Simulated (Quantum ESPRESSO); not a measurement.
# CsI (Pm-3m): potentials for phonons

Wanted: the same phonon run on CsI (Pm-3m) at several levels.

Program: Quantum ESPRESSO 7.5. Level of theory: DFT LDA, scalar-relativistic, plane waves, PseudoDojo norm-conserving pseudopotentials. Results are calculated unless marked as measured.

### Step 1. The starting structure

It takes space group Pm-3m (No. 221, cubic). Conventional cell: a = 4.567 Å, b = 4.567 Å, c = 4.567 Å, α = 90.00°, β = 90.00°, γ = 90.00°. Nearest to Cs lie 8 I at 3.95 Å. Nearest to I lie 8 Cs at 3.95 Å. Farther neighbours and most contacts between anions are not listed.

### Step 2. A first look

Before anything dear is run, a loose run with smearing shows whether this is a metal and how far the cell is from rest.

probe.in reads:

```
&control
   calculation = 'scf'
   prefix = 'x'
   outdir = './tmp'
   pseudo_dir = './pseudo'
   tprnfor = .true.
   tstress = .true.
   verbosity = 'high'
/
&system
   ibrav = 0
   nat = 2
   ntyp = 2
   ecutwfc = 62.0
   occupations = 'smearing'
   smearing = 'gaussian'
   degauss = 0.01
/
&electrons
   conv_thr = 1.0d-07
   mixing_beta = 0.7
   electron_maxstep = 100
/
ATOMIC_SPECIES
 Cs    132.9055  Cs.upf
 I     126.9045  I.upf
CELL_PARAMETERS angstrom
     4.566700000    0.000000000    0.000000000
     0.000000000    4.566700000    0.000000000
     0.000000000    0.000000000    4.566700000
ATOMIC_POSITIONS crystal
 Cs     0.000000000   0.000000000   0.000000000
 I      0.500000000   0.500000000   0.500000000
K_POINTS automatic
 4 4 4 0 0 0
```

Started as:

```bash
> OMP_NUM_THREADS=1 mpirun -n 4 pw.x -nk 4 -in probe.in > probe.out
```

The log of the run:

```text
[banners, grids, parts of the stress and lines that vanish by symmetry left out]
Program PWSCF v.7.5
     Message from routine setup:
     using ibrav=0 with symmetry is DISCOURAGED, use correct ibrav instead
[...]
kinetic-energy cutoff     =      62.0000  Ry
     charge density cutoff     =     248.0000  Ry
     scf convergence threshold =      1.0E-07
[...]
Exchange-correlation= SLA  PW   NOGX NOGC
                           (   1   4   0   0   0   0   0)
[...]
48 Sym. Ops., with inversion, found
[...]
(     0          1          0      )
                  (     0          0          1      )
[...]
(  0.0000000  1.0000000  0.0000000 )
                  (  0.0000000  0.0000000  1.0000000 )
[...]
(     0         -1          0      )
                  (     0          0          1      )
[...]
(  0.0000000 -1.0000000  0.0000000 )
[...]
(     0          0          1      )
                  (     1          0          0      )
[...]
( -1.0000000  0.0000000  0.0000000 )
                  (  0.0000000  1.0000000  0.0000000 )
[...]
number of k points=    10  Gaussian smearing, width (Ry)=  0.0100
[...]
End of self-consistent calculation
[...]
the Fermi energy is     4.2553 ev
!    total energy              =     -73.13595221 Ry
[...]
convergence has been achieved in   5 iterations
[...]
atom    1 type  1   force =     0.00000000    0.00000000    0.00000000
     atom    2 type  2   force =     0.00000000    0.00000000    0.00000000
[...]
Total force =     0.000000     Total SCF correction =     0.000000
[...]
total   stress  (Ry/bohr**3)                   (kbar)     P=      -14.53
[...]
XML data file, charge density, pseudopotentials, collected wavefunctions

   JOB DONE.
```

It took 3.5 s on 4 MPI ranks of Arm Neoverse V1, shared host; 14 s of CPU time.

Read from the output:

```
volume per atom   : 47.62 Å³
pressure          : -1.453 GPa
gap on the k-mesh : 3.524 eV
```

A gap of 3.5 eV opens on this mesh, so the crystal is taken as an insulator; the start stands at -1.5 GPa.

### Step 3. Relaxing the cell and atoms

Frequencies change by per cents with a per cent of volume, so the structure is first brought to rest at this level of theory.

relax.in reads:

```
&control
   calculation = 'vc-relax'
   prefix = 'x'
   outdir = './tmp'
   pseudo_dir = './pseudo'
   tprnfor = .true.
   tstress = .true.
   forc_conv_thr = 2.0d-05
   etot_conv_thr = 1.0d-07
   nstep = 40
/
&system
   ibrav = 0
   nat = 2
   ntyp = 2
   ecutwfc = 62.0
   occupations = 'fixed'
   nbnd = 10
/
&electrons
   conv_thr = 1.0d-11
   mixing_beta = 0.7
   electron_maxstep = 100
/
&ions
/
&cell
   press_conv_thr = 0.2
/
ATOMIC_SPECIES
 Cs    132.9055  Cs.upf
 I     126.9045  I.upf
CELL_PARAMETERS angstrom
     4.566700000    0.000000000    0.000000000
     0.000000000    4.566700000    0.000000000
     0.000000000    0.000000000    4.566700000
ATOMIC_POSITIONS crystal
 Cs     0.000000000   0.000000000   0.000000000
 I      0.500000000   0.500000000   0.500000000
K_POINTS automatic
 4 4 4 0 0 0
```

Started as:

```bash
> OMP_NUM_THREADS=1 mpirun -n 4 pw.x -nk 4 -in relax.in > relax.out
```

The log of the run:

```text
[banners, grids, parts of the stress and lines that vanish by symmetry left out]
[banner, memory and clock lines left out]
Program PWSCF v.7.5

[...]
kinetic-energy cutoff     =      62.0000  Ry
     charge density cutoff     =     248.0000  Ry
     scf convergence threshold =      1.0E-11
[...]
energy convergence thresh.=      1.0E-07
     force convergence thresh. =      2.0E-05
     press convergence thresh. =      2.0E-01
     Exchange-correlation= SLA  PW   NOGX NOGC
                           (   1   4   0   0   0   0   0)
[...]
48 Sym. Ops., with inversion, found
[...]
number of k points=    10
[...]
End of self-consistent calculation
[...]
highest occupied, lowest unoccupied level (ev):     2.8675    6.3913
!    total energy              =     -73.13595241 Ry
[...]
convergence has been achieved in   9 iterations
[...]
atom    1 type  1   force =     0.00000000    0.00000000    0.00000000
     atom    2 type  2   force =     0.00000000    0.00000000    0.00000000
     Total force =     0.000000     Total SCF correction =     0.000000
[...]
total   stress  (Ry/bohr**3)                   (kbar)     P=      -14.51
[...]
number of bfgs steps    =   0
[...]
CELL_PARAMETERS (angstrom)
[...]
ATOMIC_POSITIONS (crystal)
Cs               0.0000000000        0.0000000000        0.0000000000
I                0.5000000000        0.5000000000        0.5000000000
[...]
New effective cutoffs (rho, wfc):  248.78   62.26
[...]
End of self-consistent calculation
[...]
highest occupied, lowest unoccupied level (ev):     2.9289    6.4773
!    total energy              =     -73.13640870 Ry
[...]
convergence has been achieved in   7 iterations
[...]
atom    1 type  1   force =     0.00000000    0.00000000    0.00000000
     atom    2 type  2   force =     0.00000000    0.00000000    0.00000000
     Total force =     0.000000     Total SCF correction =     0.000000
[...]
total   stress  (Ry/bohr**3)                   (kbar)     P=      -13.79
[...]
number of bfgs steps    =   1
[...]
WARNING: bfgs curvature condition failed, Theta= 0.846
[...]
CELL_PARAMETERS (angstrom)
[...]
ATOMIC_POSITIONS (crystal)
Cs               0.0000000000        0.0000000000        0.0000000000
I                0.5000000000        0.5000000000        0.5000000000
[...]
New effective cutoffs (rho, wfc):  250.64   62.73
[...]
End of self-consistent calculation
[...]
highest occupied, lowest unoccupied level (ev):     3.0225    6.6085
!    total energy              =     -73.13704449 Ry
[...]
convergence has been achieved in  10 iterations
[...]
atom    1 type  1   force =     0.00000000    0.00000000    0.00000000
     atom    2 type  2   force =     0.00000000    0.00000000    0.00000000
     Total force =     0.000000     Total SCF correction =     0.000000
[...]
total   stress  (Ry/bohr**3)                   (kbar)     P=      -12.65
[...]
number of bfgs steps    =   2
[...]
CELL_PARAMETERS (angstrom)
[...]
ATOMIC_POSITIONS (crystal)
[...]
New effective cutoffs (rho, wfc):  253.46   63.43
[...]
End of self-consistent calculation
[...]
convergence has been achieved in   9 iterations
[...]
atom    1 type  1   force =     0.00000000    0.00000000    0.00000000
     atom    2 type  2   force =     0.00000000    0.00000000    0.00000000
     Total force =     0.000000     Total SCF correction =     0.000000
[...]
total   stress  (Ry/bohr**3)                   (kbar)     P=       -1.95
[...]
number of bfgs steps    =   5
[...]
New effective cutoffs (rho, wfc):  266.75   66.76
[...]
highest occupied, lowest unoccupied level (ev):     3.8585    7.6562
!    total energy              =     -73.13966519 Ry
[...]
convergence has been achieved in   8 iterations
[...]
atom    1 type  1   force =     0.00000000    0.00000000    0.00000000
     atom    2 type  2   force =     0.00000000    0.00000000    0.00000000
     Total force =     0.000000     Total SCF correction =     0.000000
[...]
total   stress  (Ry/bohr**3)                   (kbar)     P=        0.21
[...]
number of bfgs steps    =   6
[...]
New effective cutoffs (rho, wfc):  266.52   66.70
[...]
highest occupied, lowest unoccupied level (ev):     3.8465    7.6467
!    total energy              =     -73.13966570 Ry
[...]
convergence has been achieved in   6 iterations
[...]
atom    1 type  1   force =     0.00000000    0.00000000    0.00000000
     atom    2 type  2   force =     0.00000000    0.00000000    0.00000000
     Total force =     0.000000     Total SCF correction =     0.000000
[...]
total   stress  (Ry/bohr**3)                   (kbar)     P=       -0.00
[...]
number of bfgs steps    =   7
[...]
small trust_radius: resetting bfgs history
[...]
CELL_PARAMETERS (angstrom)
[...]
ATOMIC_POSITIONS (crystal)
[...]
New effective cutoffs (rho, wfc):  266.52   66.70
[...]
End of self-consistent calculation
[...]
highest occupied, lowest unoccupied level (ev):     3.8466    7.6467
!    total energy              =     -73.13966570 Ry
[...]
convergence has been achieved in   1 iterations
[...]
atom    1 type  1   force =     0.00000000    0.00000000    0.00000000
     atom    2 type  2   force =     0.00000000    0.00000000    0.00000000
     Total force =     0.000000     Total SCF correction =     0.000000
[...]
total   stress  (Ry/bohr**3)                   (kbar)     P=       -0.00
[...]
bfgs converged in   9 scf cycles and   8 bfgs steps
[...]
End of BFGS Geometry Optimization
     Final enthalpy           =     -73.1396657022 Ry
     File ./tmp/x.bfgs deleted, as requested
[...]
CELL_PARAMETERS (angstrom)
[...]
ATOMIC_POSITIONS (crystal)
Cs               0.0000000000        0.0000000000        0.0000000000
I                0.5000000000        0.5000000000        0.5000000000
[...]
Final scf calculation at the relaxed structure.
[...]
kinetic-energy cutoff     =      62.0000  Ry
     charge density cutoff     =     248.0000  Ry
     scf convergence threshold =      1.0E-13
[...]
press convergence thresh. =      2.0E-01
     Exchange-correlation= SLA  PW   NOGX NOGC
                           (   1   4   0   0   0   0   0)
[...]
48 Sym. Ops., with inversion, found
[...]
number of k points=    10
[...]
c_bands:  1 eigenvalues not converged
     c_bands:  2 eigenvalues not converged
[...]
End of self-consistent calculation
[...]
highest occupied, lowest unoccupied level (ev):     3.8466    7.6468
!    total energy              =     -73.13950570 Ry
[...]
convergence has been achieved in  10 iterations
[...]
atom    1 type  1   force =     0.00000000    0.00000000    0.00000000
     atom    2 type  2   force =     0.00000000    0.00000000    0.00000000
     Total force =     0.000000     Total SCF correction =     0.000000
[...]
total   stress  (Ry/bohr**3)                   (kbar)     P=       -0.42
[...]
XML data file, charge density, pseudopotentials, collected wavefunctions
```

Wall time 30 s (4 MPI ranks).

Relaxation path:

| step | energy less that of the first step (eV) | largest force (eV/Å) | pressure (GPa) | volume (Å³) |
| --- | --- | --- | --- | --- |
| 1 | 0.0000 | 0.0000 | -1.45 | 95.24 |
| 2 | -0.0062 | 0.0000 | -1.38 | 94.53 |
| 3 | -0.0149 | 0.0000 | -1.27 | 93.49 |
| 4 | -0.0263 | 0.0000 | -1.08 | 91.93 |
| 5 | -0.0396 | 0.0000 | -0.76 | 89.63 |
| 6 | -0.0499 | 0.0000 | -0.20 | 86.25 |
| 7 | -0.0505 | 0.0000 | 0.02 | 85.15 |
| 8 | -0.0505 | 0.0000 | 0.00 | 85.25 |
| 9 | -0.0505 | 0.0000 | 0.00 | 85.25 |
| 10 | -0.0483 | 0.0000 | -0.04 | 85.25 |

| conventional cell, symmetrised | before | after | change |
| --- | --- | --- | --- |
| a (Å) | 4.567 | 4.401 | -3.6 % |
| b (Å) | 4.567 | 4.401 | -3.6 % |
| c (Å) | 4.567 | 4.401 | -3.6 % |
| volume (Å³/atom) | 47.62 | 42.63 | -10.5 % |

The relaxed structure:

```xyz
2
Lattice="4.4012 0.0000 0.0000 0.0000 4.4012 0.0000 0.0000 0.0000 4.4012" Properties=species:S:1:pos:R:3 pbc="T T T"
Cs    0.0000    0.0000    0.0000
I     2.2006    2.2006    2.2006
```

The last row of the table of steps is pw.x's closing run on a basis chosen anew for the final cell, so its energy can jump.

This step gave:

| Quantity | Value |
| --- | --- |
| volume per atom | 42.63 Å³ |
| pressure | -0.042 GPa |
| gap on the k-mesh | 3.800 eV |

The volume changes by -10.5 % from the cell with which this run began.

### Step 4. Self-consistent run for the response

The response is built on this ground state, so it is converged far tighter than an energy would need. With a gap, occupations are fixed, which also allows the response to an electric field.

scf.in reads:

```
&control
   calculation = 'scf'
   prefix = 'x'
   outdir = './tmp'
   pseudo_dir = './pseudo'
   tprnfor = .true.
   tstress = .true.
/
&system
   ibrav = 0
   nat = 2
   ntyp = 2
   ecutwfc = 62.0
   occupations = 'fixed'
   nbnd = 10
/
&electrons
   conv_thr = 1.0d-12
   mixing_beta = 0.7
   electron_maxstep = 100
/
ATOMIC_SPECIES
 Cs    132.9055  Cs.upf
 I     126.9045  I.upf
CELL_PARAMETERS angstrom
     4.401199929    0.000000000    0.000000000
     0.000000000    4.401199929    0.000000000
     0.000000000    0.000000000    4.401199929
ATOMIC_POSITIONS crystal
 Cs     0.000000000   0.000000000   0.000000000
 I      0.500000000   0.500000000   0.500000000
K_POINTS automatic
 4 4 4 0 0 0
```

Started as:

```bash
> OMP_NUM_THREADS=1 mpirun -n 4 pw.x -nk 4 -in scf.in > scf.out
```

The log of the run:

```text
[banners, grids, parts of the stress and lines that vanish by symmetry left out]
[banner, memory and clock lines left out]
Program PWSCF v.7.5

[...]
kinetic-energy cutoff     =      62.0000  Ry
     charge density cutoff     =     248.0000  Ry
     scf convergence threshold =      1.0E-12
[...]
Exchange-correlation= SLA  PW   NOGX NOGC
                           (   1   4   0   0   0   0   0)
[...]
48 Sym. Ops., with inversion, found
[...]
number of k points=    10
[...]
End of self-consistent calculation
[...]
highest occupied, lowest unoccupied level (ev):     3.8466    7.6468
!    total energy              =     -73.13950570 Ry
[...]
convergence has been achieved in  10 iterations
[...]
atom    1 type  1   force =     0.00000000    0.00000000    0.00000000
     atom    2 type  2   force =     0.00000000    0.00000000    0.00000000
     Total force =     0.000000     Total SCF correction =     0.000000
[...]
total   stress  (Ry/bohr**3)                   (kbar)     P=       -0.42
[...]
XML data file, charge density, pseudopotentials, collected wavefunctions
```

Elapsed: 4.6 s, on 4 MPI ranks.

The cell stands at -0.042 GPa, close enough for phonons.

[end of part 1 of 3]

[Host names and launcher messages were left out of these logs when they were recorded.]

[Logs are printed without paths, hosts, clocks, repeated set-up lines and the standing remarks that a program may print on its own settings, such as how far it seeks lower states.]

[Hosts, paths, dates, database ids (printed as entryN), source tags and the programs' standing remarks are cut or masked in the printed files.]
